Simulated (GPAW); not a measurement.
**BN: what the settings do to the optical spectrum**

Aim: to see which settings the spectrum of BN depends on, and what each costs. The cell comes from an older database entry, whose edges can differ from later determinations, mostly by under a per cent.

Program: GPAW 26.7.0. Level of theory: DFT, PBE, plane-wave PAW (GPAW data sets), scalar-relativistic, RPA, optical limit. Results are calculated unless marked as measured.

The database entry behind the starting cell has ideal inner coordinates that were not refined, so it need not match the best structure at ambient conditions.

## 1. The structure

It takes space group P6_3mc (No. 186, hexagonal). Conventional cell: a = 2.536 Å, b = 2.536 Å, c = 4.199 Å, α = 90.00°, β = 90.00°, γ = 120.00°. Nearest to N lie 4 B at 1.56 to 1.57 Å. Nearest to B lie 4 N at 1.56 to 1.57 Å. Farther neighbours and most contacts between anions are not listed.

## 2. Ground state

The self-consistent density comes first; it also tells whether there is a gap, which decides the occupations and the need for a Drude term.

This step: DFT, PBE, plane-wave PAW (GPAW data sets), scalar-relativistic, ground state (GPAW 26.7.0).

gs.py

```python
from ase import Atoms
from ase.dft.bandgap import bandgap
from gpaw import GPAW, PW, FermiDirac

atoms = Atoms(['N', 'N', 'B', 'B'],
              cell=[[2.536000000002, 0.000000000000, 0.000000000000],
                    [-1.268000000001, 2.196240423999, 0.000000000000],
                    [0.000000000000, 0.000000000000, 4.199000000000]],
              scaled_positions=[[0.333333333333, 0.666666666667, 0.875000000000],
                                [0.666666666667, 0.333333333333, 0.375000000000],
                                [0.333333333333, 0.666666666667, 0.500000000000],
                                [0.666666666667, 0.333333333333, 0.000000000000]],
              pbc=[True, True, True])
atoms.calc = GPAW(mode=PW(500), xc='PBE', kpts={'size': (10, 10, 5), 'gamma': True},
                  occupations=FermiDirac(0.05), maxiter=150, txt='gs.txt')
print('energy (eV)', atoms.get_potential_energy())
print('Fermi level (eV)', atoms.calc.get_fermi_level())
print('valence electrons', atoms.calc.get_number_of_electrons())
print('gap (eV)', bandgap(atoms.calc, output=None)[0])
print('direct gap (eV)', bandgap(atoms.calc, direct=True, output=None)[0])
atoms.calc.write('gs.gpw')
```

On the command line:

```bash
> OMP_NUM_THREADS=1 python gs.py
```

Numbers of over 12 decimals in the logs are rounded to 6 here.

What it wrote:

```text
__  _  _
 | _ |_)|_||  |
 |__||  | ||/\| - 26.7.0

Versions:
  Python: 3.12.14
  ASE:    3.29.0
  Numpy:  2.5.5
  Scipy:  1.18.1
  Libxc:  7.0.0

Input parameters:
  mode=PW(ecut=500.0),
  kpts=MonkhorstPack(size=(10, 10, 5), gamma=True),
  maxiter=150,
  occupations=Occupations(name='fermi-dirac', width=0.05, fixmagmom=False),
  xc=XC(name='PBE')

Diagonalizing LCAO Hamiltonian
Converting LCAO to pw mode

        N
[...]
|         12 |        21.299 |     0.000 |
|         13 |        22.437 |     0.000 |

Gap: 5.356 eV
Transition (v -> c):
  (s=0, k=0, n=7, [0.00, 0.00, 0.00]) -> (s=0, k=39, n=8, [0.40, 0.30, 0.00])
Direct/indirect transitions are different
Direct gap: 8.317 eV
Transition at: (s=0, k=5, n=7, [0.10, 0.00, 0.00])

--- standard output ---
energy (eV) -33.687694
Fermi level (eV) 13.416892
valence electrons 16.0
gap (eV) 5.355528
direct gap (eV) 8.316865
[key lines of the parts left out:]
Converged in 8 steps
Free energy:     -33.687694
dipole moment: (0.000000, 0.000000, -4.425698)  # |e|*Ang
```

The job ended after 11 s (1 thread of Arm Neoverse V1, shared host; peak memory 0.14 GiB).

Numbers from this step:

* energy: -33.69 eV
* Fermi energy: 13.42 eV
* gap on the k-mesh: 5.356 eV
* direct gap on the mesh: 8.317 eV
* electrons: 16

There is a gap, 5.36 eV on this mesh (points off the mesh can give less), so no carriers' term is needed.

## 3. Bands for the response

At the fixed density, many empty bands are solved on the mesh of the response, since the spectrum sums over them.

This step: DFT, PBE, plane-wave PAW (GPAW data sets), scalar-relativistic, bands at fixed density (GPAW 26.7.0).

nscf.py

```python
from ase.dft.bandgap import bandgap
from gpaw import GPAW, FermiDirac

calc = GPAW('gs.gpw').fixed_density(kpts={'size': (14, 14, 8), 'gamma': True}, nbands=29, convergence={'bands': 23},
                                    occupations=FermiDirac(0.001), txt='nscf.txt')
print('gap (eV)', bandgap(calc, output=None)[0])
print('direct gap (eV)', bandgap(calc, direct=True, output=None)[0])
print('top band over the Fermi level (eV)', min(calc.get_eigenvalues(kpt=k)[22] for k in range(len(calc.get_ibz_k_points()))) - calc.get_fermi_level())
calc.write('full.gpw', mode='all')
```

On the command line:

```bash
> OMP_NUM_THREADS=1 python nscf.py
```

What it wrote:

```text
Diagonalizing LCAO Hamiltonian
Converting LCAO to pw mode
convergence criteria:
- Maximum integral of absolute [eigenst]ate change: 4e-08 eV^2 / valence electron
maximum number of iterations: 150

SCF iterations
|iter     |      energy | eigst |  dens |
|iter:   1||             | +2.65 |       |
|iter:   2||             | +1.04 |       |
|iter:   3||             | -0.80 |       |
|iter:   4||             | -2.33 |       |
|iter:   5||             | -4.02 |       |
|iter:   6||             | -5.42 |       |
|iter:   7||             | -6.99 |       |
|iter:   8||             | -7.92c|       |
SCF steps: 8
  __  _  _
 | _ |_)|_||  |
 |__||  | ||/\| - 26.7.0

Versions:
  Python: 3.12.14
  ASE:    3.29.0
  Numpy:  2.5.5
  Scipy:  1.18.1
  Libxc:  7.0.0

Input parameters:
  mode=PW(ecut=500.0),
  convergence={'bands': 23},
  gpts=array([14, 14, 24]),
  kpts=MonkhorstPack(size=(14, 14, 8), gamma=True),
  maxiter=150,
  nbands=29,
  occupations=Occupations(name='fermi-dirac', width=0.001, fixmagmom=False),
  parallel={},
  xc=XC(name='PBE')

--- standard output ---
gap (eV) 5.263163
direct gap (eV) 8.320978
top band over the Fermi level (eV) 23.493086
```

It took 47 s on 1 thread; peak memory 0.2 GiB.

Read-outs, printed or worked out from the files:

| Property | Result |
| --- | --- |
| gap on the k-mesh | 5.263 eV |
| direct gap on the mesh | 8.321 eV |

## 4. Dielectric function, RPA

Transitions between filled and empty bands, summed over the zone, give the optical response, so mesh, band count and broadening shape it.

The induced potential is part of this response.

This step: DFT, PBE, plane-wave PAW (GPAW data sets), scalar-relativistic, RPA, optical limit (GPAW 26.7.0).

df.py

```python
from gpaw.response.df import DielectricFunction

df = DielectricFunction('full.gpw', frequencies={'type': 'nonlinear', 'domega0': 0.03, 'omega2': 8},
                        ecut=60,
                        eta=0.15,
                        nbands=23,
                        txt='df.txt')
for direction in ['x', 'z']:
    df.get_dielectric_function(xc='RPA', direction=direction, filename=f'df_{direction}.csv')
```

On the command line:

```bash
> OMP_NUM_THREADS=1 python df.py
```

What it wrote:

```text
Using integrator: PointIntegrator
NonLinearFrequencyDescriptor(from 0.000 to 55.685 eV, 479 points)
Nonperiodic BCs:  [False False False]
Using integrator: PointIntegrator
NonLinearFrequencyDescriptor(from 0.000 to 55.685 eV, 479 points)
Nonperiodic BCs:  [False False False]

Calculating chi0 body with:
    Ground state adapter containing:
    Number of spins: 1
    Number of kpoints: 1568
    Number of irreducible kpoints: 168
    Number of completely occupied states: 8
    Number of partially occupied states: 8

    Linear response parametrization:
    q_c: [0.0, 0.0, 0.0]
[...]
Calculating chi0 optical extensions with:
    Ground state adapter containing:
    Number of spins: 1
    Number of kpoints: 1568
    Number of irreducible kpoints: 168
    Number of completely occupied states: 8
    Number of partially occupied states: 8

    Linear response parametrization:
    Number of frequency points: 479
    Planewave cutoff: 60.0
    Number of bands: 23
    Number of planewaves: 23
    Broadening (eta): 0.15
Integrating chi0 head and wings.

Symmetries of q_c:
    Direct symmetries (Uq -> q): 6
    Indirect symmetries (TUq -> q): 6
In total 12 allowed symmetries.

168 groups of equivalent kpoints. 89.285714% reduction.

Integral kind: spectral function wings
```

The job ended after 8.5 s (1 thread; peak memory 0.21 GiB).

Numbers from this step:

```
electronic dielectric constant ε∞, mean over x, y and z (by symmetry where fewer were run) : 4.516
main peak of Im epsilon, first axis                                                        : 11.34 eV
```

The Im ε has structure finer than the step of the table below, so its rows give means over 1 eV, whole bins alone (the curve runs from 0 to 21.9 eV). Peaks (eV: height): E ∥ x 11.3: 13.7; E ∥ z 10.4: 12.7, 13.4: 8.83.

Values under the direct gap are tails of Lorentzian lines. Table of Im ε by photon energy; means over each step:

```csv
photon energy (eV),E ∥ x,E ∥ z
1,0.00652,0.00749
2,0.0136,0.0157
3,0.0221,0.0257
4,0.0330,0.0390
5,0.0485,0.0587
6,0.0728,0.0918
7,0.118,0.161
8,0.252,0.460
9,1.14,3.16
10,5.21,9.10
11,11.9,11.3
12,10.8,8.21
13,7.68,7.57
14,7.18,7.33
15,5.97,5.19
16,3.95,3.95
17,3.00,2.80
18,2.46,1.92
19,1.96,1.56
20,1.57,1.59
21,1.38,1.43
```

## 5. ALDA kernel

The adiabatic LDA kernel adds short-range exchange and correlation to the response; in crystals it binds no excitons.

This step: DFT, PBE, plane-wave PAW (GPAW data sets), scalar-relativistic, linear-response TDDFT with the ALDA kernel, optical limit (GPAW 26.7.0).

df.py: that of step 4 with these lines changed.

```diff
@@ -8,2 +8,2 @@
 for direction in ['x', 'z']:
-    df.get_dielectric_function(xc='RPA', direction=direction, filename=f'df_{direction}.csv')
+    df.get_dielectric_function(xc='ALDA', direction=direction, filename=f'df_{direction}.csv')
```

On the command line:

```bash
> OMP_NUM_THREADS=1 python df.py
```

What it wrote:

```text
Using integrator: PointIntegrator
NonLinearFrequencyDescriptor(from 0.000 to 55.685 eV, 479 points)
Nonperiodic BCs:  [False False False]
Using integrator: PointIntegrator
NonLinearFrequencyDescriptor(from 0.000 to 55.685 eV, 479 points)
Nonperiodic BCs:  [False False False]

Calculating chi0 body with:
    Ground state adapter containing:
    Number of spins: 1
    Number of kpoints: 1568
    Number of irreducible kpoints: 168
    Number of completely occupied states: 8
    Number of partially occupied states: 8

    Linear response parametrization:
    q_c: [0.0, 0.0, 0.0]
[...]
Calculating chi0 optical extensions with:
    Ground state adapter containing:
    Number of spins: 1
    Number of kpoints: 1568
    Number of irreducible kpoints: 168
    Number of completely occupied states: 8
    Number of partially occupied states: 8

    Linear response parametrization:
    Number of frequency points: 479
    Planewave cutoff: 60.0
    Number of bands: 23
    Number of planewaves: 23
    Broadening (eta): 0.15
Integrating chi0 head and wings.

Symmetries of q_c:
    Direct symmetries (Uq -> q): 6
    Indirect symmetries (TUq -> q): 6
In total 12 allowed symmetries.

168 groups of equivalent kpoints. 89.285714% reduction.

Integral kind: spectral function wings
```

It took 10 s on 1 thread; peak memory 0.27 GiB.

Numbers from this step:

```
electronic dielectric constant ε∞, mean over x, y and z (by symmetry where fewer were run) : 4.574
main peak of Im epsilon, first axis                                                        : 11.33 eV
```

The runs together, line E ∥ x. Im ε, E ∥ x against photon energy; read off at these points:

```csv
photon energy (eV),base run,ALDA kernel
0.00,0,0
0.50,0.00322,0.00330
1.00,0.00650,0.00666
1.50,0.00993,0.0102
2.00,0.0136,0.0139
2.50,0.0176,0.0180
3.00,0.0220,0.0226
3.50,0.0270,0.0277
4.00,0.0328,0.0337
4.50,0.0397,0.0408
5.00,0.0481,0.0494
5.50,0.0586,0.0602
6.00,0.0721,0.0741
6.50,0.0902,0.0927
7.00,0.116,0.119
7.50,0.155,0.159
8.00,0.226,0.232
8.50,0.468,0.477
9.00,1.04,1.06
9.50,2.23,2.29
10.00,4.21,4.40
10.50,11.0,11.5
10.66,12.0,12.5
11.00,10.9,11.4
11.33,13.7,14.1
11.50,12.6,13.0
12.00,10.1,10.3
12.50,9.49,9.66
13.00,7.29,7.42
13.50,7.18,7.32
14.00,6.93,7.05
14.50,6.95,7.04
15.00,5.94,5.92
15.50,4.58,4.56
16.00,3.79,3.78
16.50,3.76,3.78
17.00,2.78,2.76
17.50,2.79,2.77
18.00,2.46,2.41
18.50,2.06,2.02
19.00,1.91,1.88
19.50,1.83,1.79
20.00,1.49,1.47
20.50,1.49,1.45
21.00,1.43,1.38
21.50,1.22,1.18
```

ε∞ goes from 4.52 to 4.57 and the main peak stays at 11.3 eV, at about the same cost with the bands' step included (this step alone took 10 s, against 8.5 s).

## 6. Results

| Quantity | Value |
| --- | --- |
| electronic dielectric constant ε∞, mean over x, y and z (by symmetry where fewer were run) (RPA) | 4.52 |
| main peak of Im epsilon, first axis | 11.3 eV |

**Reading.** ε∞ moves in “ALDA kernel” (+1 %). On the mesh the gap is 5.26 eV and the least direct gap 8.32 eV, so on this mesh the band edges lie at different points. In the base spectrum excitons and phonon-assisted transitions are missing; PBE gaps are as a rule too small, which pulls the onset down and ε∞ up. The sum runs over mesh points, so small or evenly spaced maxima can still be ripples of the mesh. The mesh misses the corner K of the hexagonal zone, so gaps read from it can be too wide where band edges lie there.

[Machine, clock and banner lines and Python warnings are left out of the logs.]

[Logs are printed without paths, hosts, clocks, repeated set-up lines and the standing remarks that a program may print on its own settings, such as how far it seeks lower states.]

[Hosts, paths, dates, database ids (printed as entryN), source tags and the programs' standing remarks are cut or masked in the printed files.]
